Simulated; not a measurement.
# Charge state −1 of Br_S in ZnS (F-43m)

How does the lattice of ZnS (F-43m) respond to Br_S at charge −1, and which states lie at the filling edge? The model is a cell of 54 host atoms with 1 S taken out and 1 Br put in.

Method: plane-wave PAW DFT, r2SCAN; relaxation and single points of a defect supercell at fixed charge in a uniform background.

### 1. Starting point

The cell holds 54 atoms: 27 Zn, 26 S and 1 Br. Its edges and angles: a = 11.435 Å, b = 11.435 Å, c = 11.435 Å, α = 60.0°, β = 60.0°, γ = 60.0°. It derives from ZnS (space group F-43m). Nearest the centre at fractional (0.250, 0.583, 0.583): Br10 at 0.00 Å, Zn35 at 2.33 Å, Zn17 at 2.33 Å, Zn29 at 2.33 Å, Zn33 at 2.33 Å, S16 at 3.81 Å, S12 at 3.81 Å, S52 at 3.81 Å. The cell carries charge −1.

Known beforehand: the electronic dielectric constant, 6.09, and the static one, 9.21, computed on the host (DFPT, PBEsol, on the r2SCAN cell), and a cell off the functional's own equilibrium shifts the ionic part.

The cell's shortest repeat is 11.4 Å.

### 2. Geometry, r2SCAN

Each atom starts 0.05 Å or so off its site in a random direction: a symmetric start keeps its symmetry, and would miss off-centre moves and Jahn–Teller distortions. Forces are taken at one point at (¼, ¼, ¼). The cell holds 1 electron more than the neutral one, with a uniform background that keeps it neutral on the whole.

File qm1.relax/input.yaml:

```yaml
crystal:
  lattice:
    - [0.0, 8.08548368, 8.08548368]
    - [8.08548368, 0.0, 8.08548368]
    - [8.08548368, 8.08548368, 0.0]
  atoms:
    - { symbol: Zn, position: [0.0, 0.0, 0.0] }
    - { symbol: S, position: [0.25, 0.25, 0.25] }
    - { symbol: Zn, position: [0.0, 0.0, 0.33333333] }
    - { symbol: S, position: [0.25, 0.25, 0.58333333] }
    - { symbol: Zn, position: [0.0, 0.0, 0.66666667] }
    - { symbol: S, position: [0.25, 0.25, 0.91666667] }
    - { symbol: Zn, position: [0.0, 0.33333333, 0.0] }
    - { symbol: S, position: [0.25, 0.58333333, 0.25] }
    - { symbol: Zn, position: [0.0, 0.33333333, 0.33333333] }
    - { symbol: Br, position: [0.25, 0.58333333, 0.58333333] }
    - { symbol: Zn, position: [0.0, 0.33333333, 0.66666667] }
    - { symbol: S, position: [0.25, 0.58333333, 0.91666667] }
    - { symbol: Zn, position: [0.0, 0.66666667, 0.0] }
    - { symbol: S, position: [0.25, 0.91666667, 0.25] }
    - { symbol: Zn, position: [0.0, 0.66666667, 0.33333333] }
    - { symbol: S, position: [0.25, 0.91666667, 0.58333333] }
    - { symbol: Zn, position: [0.0, 0.66666667, 0.66666667] }
    - { symbol: S, position: [0.25, 0.91666667, 0.91666667] }
    - { symbol: Zn, position: [0.33333333, 0.0, 0.0] }
    - { symbol: S, position: [0.58333333, 0.25, 0.25] }
    - { symbol: Zn, position: [0.33333333, 0.0, 0.33333333] }
    - { symbol: S, position: [0.58333333, 0.25, 0.58333333] }
    - { symbol: Zn, position: [0.33333333, 0.0, 0.66666667] }
    - { symbol: S, position: [0.58333333, 0.25, 0.91666667] }
    - { symbol: Zn, position: [0.33333333, 0.33333333, 0.0] }
    - { symbol: S, position: [0.58333333, 0.58333333, 0.25] }
    - { symbol: Zn, position: [0.33333333, 0.33333333, 0.33333333] }
    - { symbol: S, position: [0.58333333, 0.58333333, 0.58333333] }
    - { symbol: Zn, position: [0.33333333, 0.33333333, 0.66666667] }
    - { symbol: S, position: [0.58333333, 0.58333333, 0.91666667] }
    - { symbol: Zn, position: [0.33333333, 0.66666667, 0.0] }
    - { symbol: S, position: [0.58333333, 0.91666667, 0.25] }
    - { symbol: Zn, position: [0.33333333, 0.66666667, 0.33333333] }
    - { symbol: S, position: [0.58333333, 0.91666667, 0.58333333] }
    - { symbol: Zn, position: [0.33333333, 0.66666667, 0.66666667] }
    - { symbol: S, position: [0.58333333, 0.91666667, 0.91666667] }
    - { symbol: Zn, position: [0.66666667, 0.0, 0.0] }
    - { symbol: S, position: [0.91666667, 0.25, 0.25] }
    - { symbol: Zn, position: [0.66666667, 0.0, 0.33333333] }
    - { symbol: S, position: [0.91666667, 0.25, 0.58333333] }
    - { symbol: Zn, position: [0.66666667, 0.0, 0.66666667] }
    - { symbol: S, position: [0.91666667, 0.25, 0.91666667] }
    - { symbol: Zn, position: [0.66666667, 0.33333333, 0.0] }
    - { symbol: S, position: [0.91666667, 0.58333333, 0.25] }
    - { symbol: Zn, position: [0.66666667, 0.33333333, 0.33333333] }
    - { symbol: S, position: [0.91666667, 0.58333333, 0.58333333] }
    - { symbol: Zn, position: [0.66666667, 0.33333333, 0.66666667] }
    - { symbol: S, position: [0.91666667, 0.58333333, 0.91666667] }
    - { symbol: Zn, position: [0.66666667, 0.66666667, 0.0] }
    - { symbol: S, position: [0.91666667, 0.91666667, 0.25] }
    - { symbol: Zn, position: [0.66666667, 0.66666667, 0.33333333] }
    - { symbol: S, position: [0.91666667, 0.91666667, 0.58333333] }
    - { symbol: Zn, position: [0.66666667, 0.66666667, 0.66666667] }
    - { symbol: S, position: [0.91666667, 0.91666667, 0.91666667] }
  host:
    repeats: [3, 3, 3]
    atoms:
      - { symbol: Zn, position: [0.0, 0.0, 0.0] }
      - { symbol: S, position: [0.75, 0.75, 0.75] }
total_charge: -1
basis:
  ecutwfc: 500
  xc_grid: 2
hamiltonian:
  xc: r2scan
  pseudopotentials: { kind: paw, paw: { folder: soft_1 } }
kpoints:
  mp_grid: { grid: [1, 1, 1], shift: [0.25, 0.25, 0.25] }
scf:
  occupations: { method: fixed }
  max_iter: 60
output:
  forces: true
  charged_corrections:
    epsilon: 6.09
    static_epsilon: 9.21
    defect_position: [0.25, 0.583333, 0.583333]
relax:
  f_tol: 0.02
  max_steps: 80
  random_displacement: { amplitude: 0.05, seed: 3106 }
checkpoint:
  write: "../qm1.relax.run"
  compress: false
  write_wavefunctions: true
  write_every: 100000
```

The run is started by

```sh
> dft run input.yaml --threads 4 --pin off --max-ram 15073MiB --backend cpu --events-out ev --progress --plain --runs-dir out
```

Numbers of over 12 decimals in the logs are rounded to 6 here.

Log:

```text
[... repeated set-up lines and file paths are left out, and long positions are rounded to six places ...]
Engine: dft, aarch64-unknown-linux-gnu
Pseudopotentials: kind: paw
Pseudopotential: Zn, paw, valence charge 12, recommended cutoff 500 eV (meta_gga), soft_1/Zn.paw
Pseudopotential: S, paw, valence charge 6, recommended cutoff 500 eV (meta_gga), soft_1/S.paw
Pseudopotential: Br, paw, valence charge 7, recommended cutoff 500 eV (meta_gga), soft_1/Br.paw
Functional definition: r2SCAN
  parameter k0 = 0.174
  parameter k1 = 0.065
  parameter a1 = 4.9479
  exchange = r2scan_x(k0 = k0, k1 = k1, a1 = a1)
  correlation = r2scan_c
Crystal: 54 atoms, lattice volume = 1057.178 Å³
Basis set: ecut = 500 eV, 26813 PW (Γ), exchange–correlation on 180×180×180 points (8 copies of the dense FFT grid, shifted against one another)
Bands: 298, of which v1, the nominal top of the filled ones, is band 244 counted from 1 (243 counted from 0)
Symmetry: 1 space group operations
k-points: 1
Non-local potential: Zn, projectors of the file, l = 0: 2, l = 1: 2, l = 2: 3, l = 3: 1
Non-local potential: S, projectors of the file, l = 0: 2, l = 1: 2, l = 2: 1
Non-local potential: Br, projectors of the file, l = 0: 2, l = 1: 2, l = 2: 2
PAW form: soft (Blöchl's): semilocal exchange-correlation on the pseudo side does not see the compensation charge
PAW frozen core: Zn, regenerated for the run's functional (the file was generated under x = pbe(κ = 0.804, μ = 0.219515), c = pbe(β = 0.066725))
PAW frozen core: S, regenerated for the run's functional (the file was generated under x = pbe(κ = 0.804, μ = 0.219515), c = pbe(β = 0.066725))
PAW frozen core: Br, regenerated for the run's functional (the file was generated under x = pbe(κ = 0.804, μ = 0.219515), c = pbe(β = 0.066725))
PAW one-centre angular grid: Zn, 590 points (default); XC on 160 Gauss nodes
PAW one-centre angular grid: S, 302 points (default); XC on 160 Gauss nodes
PAW one-centre angular grid: Br, 302 points (default); XC on 160 Gauss nodes
Initial density: superposition of atomic densities (chi_scale 0.1, normalization cell, long waves kept (reshape's long-wave potential 0.12 eV rms))
Initial wavefunctions: pseudopotential atomic-orbital guess
Functional: x = r2scan, c = r2scan; τ floored in thin density (d = 2e-4 eV/Å³)
SCF iter   1: F=—  HF=-116177.849470 eV  |F-HF|=—  |Δ(HF+E_count)|=         —  Δρ=4.73e-2  dr2=2.09e1  dr2_τ=4.80e-1  ethr=3.10e-3  ⟨swp⟩=5.0  Hψ=1094  notcnv=0  defer=49
preconditioner: auto → Resta (q_TF=auto, 2.398 Å⁻¹)  ε∞=5.5  [insulator: Δε(μ)=0.734 eV  Ē_g=11.866 eV  n_scr=258 (ndim 8)  ℏωp=25.2 eV  f_vac=0.000  ε∞_Penn≈5.5]
SCF iter   2: F=—  HF=-116175.417781 eV  |F-HF|=—  |Δ(HF+E_count)|=    2.43e0  Δρ=1.87e-2  dr2=4.77e0  dr2_τ=5.22e-2  ethr=3.10e-3  ⟨swp⟩=3.0  Hψ=554  notcnv=0  defer=49
SCF iter   3: F=—  HF=-116175.264374 eV  |F-HF|=—  |Δ(HF+E_count)|=   1.53e-1  Δρ=1.31e-2  dr2=1.16e0  dr2_τ=1.94e-2  ethr=9.77e-4  ⟨swp⟩=4.0  Hψ=505  notcnv=0  defer=52
SCF iter   4: F=—  HF=-116175.006538 eV  |F-HF|=—  |Δ(HF+E_count)|=   2.58e-1  Δρ=3.56e-3  dr2=1.29e-1  dr2_τ=2.08e-3  ethr=2.39e-4  ⟨swp⟩=4.0  Hψ=557  notcnv=0  defer=51
SCF iter   5: F=—  HF=-116175.028898 eV  |F-HF|=—  |Δ(HF+E_count)|=   2.24e-2  Δρ=6.78e-4  dr2=1.44e-2  dr2_τ=2.75e-4  ethr=2.64e-5  ⟨swp⟩=4.0  Hψ=499  notcnv=0  defer=52
SCF iter   6: F=—  HF=-116175.028570 eV  |F-HF|=—  |Δ(HF+E_count)|=   3.28e-4  Δρ=3.22e-4  dr2=8.48e-4  dr2_τ=2.19e-5  ethr=2.95e-6  ⟨swp⟩=3.0  Hψ=547  notcnv=0  defer=52
SCF iter   7: F=—  HF=-116175.029652 eV  |F-HF|=—  |Δ(HF+E_count)|=   1.08e-3  Δρ=3.07e-4  dr2=5.48e-4  dr2_τ=5.76e-6  ethr=1.74e-7  ⟨swp⟩=2.0  Hψ=493  notcnv=0  defer=52
SCF iter   8: F=—  HF=-116175.029419 eV  |F-HF|=—  |Δ(HF+E_count)|=   2.34e-4  Δρ=7.73e-5  dr2=6.29e-5  dr2_τ=7.82e-7  ethr=1.12e-7  ⟨swp⟩=2.0  Hψ=466  notcnv=0  defer=52
SCF iter   9: F=-116175.029433 eV  HF=-116175.029433 eV  |F-HF|=4.60e-7  |Δ(HF+E_count)|=   1.39e-5  Δρ=1.86e-5  dr2=2.99e-6  dr2_τ=1.10e-7  ethr=2.05e-9  ⟨swp⟩=3.0  Hψ=1283  notcnv=0
SCF 1 converged in 9 iterations: F = -116175.029433 eV  dr2 = 2.99e-6
  greatest PAW one-centre occupation: 0.984 electrons in one spin orbital (limit 2), on the Zn atom at site 16 (counted from 0), in its partial waves of l = 2
relax step   1: F+E_penalty+E_count = -116175.02943311 eV  Δ(F+E_penalty+E_count) = +0.000e0 eV  max|allowed force component| = 1.538e0 eV/Å  Δτ_max = 0.0000 Å  (9 SCF iters, dr2 threshold 1.00e-5 eV, accepted)
[... the SCF cycles and remarks between the steps are left out from here to the last step ...]
relax step   2: F+E_penalty+E_count = -116176.10386207 eV  Δ(F+E_penalty+E_count) = -1.074e0 eV  max|allowed force component| = 7.370e-1 eV/Å  Δτ_max = 0.1307 Å  (6 SCF iters, dr2 threshold 1.00e-4 eV, accepted)
relax step   3: F+E_penalty+E_count = -116176.55277651 eV  Δ(F+E_penalty+E_count) = -4.489e-1 eV  max|allowed force component| = 7.923e-2 eV/Å  Δτ_max = 0.1610 Å  (6 SCF iters, dr2 threshold 3.39e-5 eV, accepted)
relax step   4: F+E_penalty+E_count = -116176.55773415 eV  Δ(F+E_penalty+E_count) = -4.958e-3 eV  max|allowed force component| = 2.953e-2 eV/Å  Δτ_max = 0.0247 Å  (7 SCF iters, accepted)
SCF iter   1: F=—  HF=-116176.555866 eV  |F-HF|=—  |Δ(HF+E_count)|=         —  Δρ=2.89e-4  dr2=8.52e-4  dr2_τ=2.62e-3  ethr=1.81e-6  ⟨swp⟩=5.0  Hψ=737  notcnv=0  defer=52
SCF iter   2: F=—  HF=-116176.558016 eV  |F-HF|=—  |Δ(HF+E_count)|=   2.15e-3  Δρ=1.44e-4  dr2=1.25e-4  dr2_τ=4.58e-6  ethr=1.75e-7  ⟨swp⟩=2.0  Hψ=572  notcnv=0  defer=52
SCF iter   3: F=—  HF=-116176.558034 eV  |F-HF|=—  |Δ(HF+E_count)|=   1.87e-5  Δρ=5.56e-5  dr2=2.17e-5  dr2_τ=5.48e-7  ethr=2.57e-8  ⟨swp⟩=2.0  Hψ=494  notcnv=0  defer=50
SCF iter   4: F=—  HF=-116176.558692 eV  |F-HF|=—  |Δ(HF+E_count)|=   6.58e-4  Δρ=3.15e-5  dr2=6.45e-6  dr2_τ=7.25e-8  ethr=4.45e-9  ⟨swp⟩=2.0  Hψ=494  notcnv=0  defer=48
SCF iter   5: F=—  HF=-116176.558690 eV  |F-HF|=—  |Δ(HF+E_count)|=   2.38e-6  Δρ=6.82e-6  dr2=8.30e-7  dr2_τ=1.17e-8  ethr=1.32e-9  ⟨swp⟩=2.0  Hψ=467  notcnv=0  defer=48
SCF iter   6: F=-116176.558690 eV  HF=-116176.558690 eV  |F-HF|=1.43e-8  |Δ(HF+E_count)|=   9.11e-8  Δρ=2.11e-6  dr2=4.23e-8  dr2_τ=9.01e-10  ethr=2.05e-11  ⟨swp⟩=4.0  Hψ=1258  notcnv=0
SCF 5 converged in 6 iterations: F = -116176.558690 eV  dr2 = 4.23e-8
relax step   5: F+E_penalty+E_count = -116176.55869011 eV  Δ(F+E_penalty+E_count) = -9.560e-4 eV  max|allowed force component| = 5.829e-3 eV/Å  Δτ_max = 0.0097 Å  (6 SCF iters, accepted)
NSCF: frozen V_eff on 1 k-points
the band table was solved once a step of the walk had ended and its energy, with any forces and stress, was formed, with the checks that follow a solve (1341 applications of the Hamiltonian). They found nothing against the state; [...]
iter 1 solved again at ethr=8.68e-12 eV; its pass at ethr=3.10e-3 eV (dr2=4.24e-8 eV) is discarded
SCF iter   1: F=—  HF=-116176.558690 eV  |F-HF|=—  |Δ(HF+E_count)|=         —  Δρ=2.11e-6  dr2=4.22e-8  dr2_τ=9.02e-10  ethr=8.68e-12  ⟨swp⟩=1.0  Hψ=828  notcnv=0
SCF iter   2: F=-116176.558690 eV  HF=-116176.558690 eV  |F-HF|=6.18e-9  |Δ(HF+E_count)|=   1.39e-8  Δρ=1.19e-6  dr2=1.82e-8  dr2_τ=2.10e-10  ethr=8.66e-12  ⟨swp⟩=3.0  Hψ=773  notcnv=0
SCF 6 converged in 2 iterations: F = -116176.558690 eV  dr2 = 1.82e-8
NSCF: frozen V_eff on 1 k-points
the band table was solved once a step of the walk had ended and its energy, with any forces and stress, was formed, with the checks that follow a solve (903 applications of the Hamiltonian). They found nothing against the state; [...]
SCF converged after 2 iterations
Free energy (F): -116176.558690 eV
Harris-Foulkes:  -116176.558690 eV  (|F-HF|=6.18e-9)
Internal energy: -116176.558690 eV  (E = F + TS)
E sigma→0 (E₀):  -116176.558690 eV
Fermi energy:    8.731815 eV
--- Per-component energies (eV) ---
  E_band       = -10.913692
  E_kinetic    = 6857.938654
  E_local      = -61406.413944  (includes V_loc(G=0)·N_el)
  E_nonlocal   = 23265.969438
  E_hartree    = 23488.199835
  E_xc         = -4270.281830
  E_vxc        = -3843.139172  (∫ρ·V_xc dr)
  E_paw        = -70121.081212  (= ΣΔE_a)
  E_vpaw       = -12048.487213  (= ΣTr[D̂ρ^β])
  E_aug_tail   = 0.001882  (compensation charges beyond the density's cutoff)
  E_vtau       = 186.816830  (kinetic-family band-sum trace: ∫τ·v_τ [+ j·A + Jᵃ·Aᵃ] dr)
  E_ewald      = -33982.948730
  E_core_change = -7.942783  (= ΣΔE_core)
  E_smearing   = -0.000000  (= −TS)
  E_closure    = 0.000000  (closes the sum)
  E_deformation_potential = -11.958133  (in the stress; not in F)
  Σ components = -116176.558690   (vs F -116176.558690, Δ=0.00e0)
--- Forces (eV/Å), atoms counted from 1 ---
  atom   1  Zn     0.00112357    -0.00042508     0.00017078
  atom   2  S      0.00039789    -0.00356369    -0.00287550
  [... 7 atoms left out ...]
  atom  10  Br     0.00584373     0.00300792     0.00446652
  [... 1 atom left out ...]
  atom  12  S     -0.00561790    -0.00465941    -0.00285640
  [... 3 atoms left out ...]
  atom  16  S     -0.00241032    -0.00385243    -0.00342931
  atom  17  Zn     0.00206941    -0.00007197    -0.00075859
  [... 10 atoms left out ...]
  atom  28  S     -0.00326267    -0.00318993    -0.00405701
  atom  29  Zn    -0.00076883     0.00328354    -0.00336732
  [... 3 atoms left out ...]
  atom  33  Zn    -0.00027764    -0.00002167     0.00163939
  [... 1 atom left out ...]
  atom  35  Zn    -0.00254894     0.00004745    -0.00476120
  [... 12 atoms left out ...]
  atom  48  S     -0.00126470     0.00144651     0.00306732
  [... 3 atoms left out ...]
  atom  52  S     -0.00175993     0.00090097     0.00127839
  [... 2 atoms left out ...]
  max |Σ_I F_I| component: 1.77e-4 eV/Å
--- Charged-cell corrections in eV (Makov–Payne, q = -1.000 e, ε = 9.210) ---
  F (periodic)     = -116176.558690  (uncorrected; the corrections below are reported, never added to it)
  E_corr1          = +0.221642  (monopole, q²α_M/2εL)
  F Makov-Payne    = -116176.337048  (F + E_corr1; no measured alignment; for a localised charge, not one spread in a band: unchecked)
  no potential alignment in this run, which stands beside a crystal: run the host's input off dft write-host-input, and read the two finished runs by dft place-levels (neither reads a slab, a wire or a sheet, whose cell leaves a vacuum)
--- Band table (eV) ---
  k-point 0: bands = ["-10.1669", "-7.9967", "-7.6309", "-7.4595", [... 290 left out ...] "12.9258", "12.9260", "12.9418", "13.0316"]
--- Relaxed structure (5 steps of the walk, 5 accepted, 0 SCFs on fresh bases) ---
  F+E_penalty+E_count = -116176.55869011 eV   max|allowed force component| = 5.829e-3 eV/Å
  atoms:
    - { symbol: Zn, position: [-0.000282, -0.000394, 1.3922362534841807e-5] }
    - { symbol: S, position: [0.249465, 0.250054, 0.250389] }
    [... 7 atoms left out ...]
    - { symbol: Br, position: [0.250320, 0.583734, 0.584105] }
    [... 1 atom left out ...]
    - { symbol: S, position: [0.248542, 0.582046, 0.920350] }
    [... 3 atoms left out ...]
    - { symbol: S, position: [0.248568, 0.919991, 0.582375] }
    - { symbol: Zn, position: [-0.029957, 0.676188, 0.676559] }
    [... 10 atoms left out ...]
    - { symbol: S, position: [0.586505, 0.582025, 0.582406] }
    - { symbol: Zn, position: [0.342697, 0.303607, 0.676542] }
    [... 3 atoms left out ...]
    - { symbol: Zn, position: [0.342776, 0.676211, 0.303842] }
    [... 1 atom left out ...]
    - { symbol: Zn, position: [0.343194, 0.676712, 0.677004] }
    [... 12 atoms left out ...]
    - { symbol: S, position: [0.915871, 0.582061, 0.919943] }
    [... 3 atoms left out ...]
    - { symbol: S, position: [0.915867, 0.919564, 0.582499] }
    [... 2 atoms left out ...]
```

Wall time 2.7 min (4 threads of Arm Neoverse V1, shared host); peak memory 2.9 GiB; 11 min of CPU time.

Relaxation path:

| step | energy less that of the first step (eV) | largest force component (eV/Å) |
| --- | --- | --- |
| 1 | 0.0000 | 1.5382 |
| 2 | -1.0744 | 0.7370 |
| 3 | -1.5233 | 0.0792 |
| 4 | -1.5283 | 0.0295 |
| 5 | -1.5293 | 0.0058 |

The atoms that moved most (Å, from the sites as typed, ahead of the random displacement, the mean shift of all atoms taken out):

| atom | dx | dy | dz | length |
| --- | --- | --- | --- | --- |
| Zn35 | 0.164 | 0.164 | 0.165 | 0.285 |
| Zn33 | -0.162 | -0.161 | 0.157 | 0.277 |
| Zn17 | 0.157 | -0.162 | -0.161 | 0.277 |
| Zn29 | -0.161 | 0.156 | -0.161 | 0.276 |
| S16 | 0.019 | -0.019 | 0.019 | 0.033 |
| S12 | 0.019 | 0.019 | -0.018 | 0.032 |
| S28 | -0.018 | 0.019 | 0.019 | 0.032 |
| S26 | -0.013 | 0.021 | 0.016 | 0.029 |

The largest force component ends at 0.0058 eV/Å, within the tolerance of 0.02 eV/Å. The energy fell by 1.53 eV, counted from the randomly displaced start.

Neighbours of Br10 at the end:

| atom | distance (Å) |
| --- | --- |
| Zn35 | 2.603 |
| Zn29 | 2.615 |
| Zn33 | 2.617 |
| Zn17 | 2.617 |
| S28 | 3.825 |
| S12 | 3.825 |
| S16 | 3.825 |
| S22 | 3.832 |
| S26 | 3.832 |
| S14 | 3.832 |
| S6 | 3.832 |
| S52 | 3.832 |
| S48 | 3.832 |
| S8 | 3.841 |
| S4 | 3.842 |
| S46 | 3.842 |

[end of part 1 of 2]

[Logs are printed without paths, hosts, clocks, repeated set-up lines and the standing remarks that a program may print on its own settings, such as how far it seeks lower states.]

[Hosts, paths, dates, database ids (printed as entryN), source tags and the programs' standing remarks are cut or masked in the printed files.]

[A defect's name tells the site on which it was built; relaxed atoms can leave that site.]

[For some hosts the program warned that the k-mesh of the response run may be too coarse for force constants and the static dielectric constant; such warnings are not shown here.]
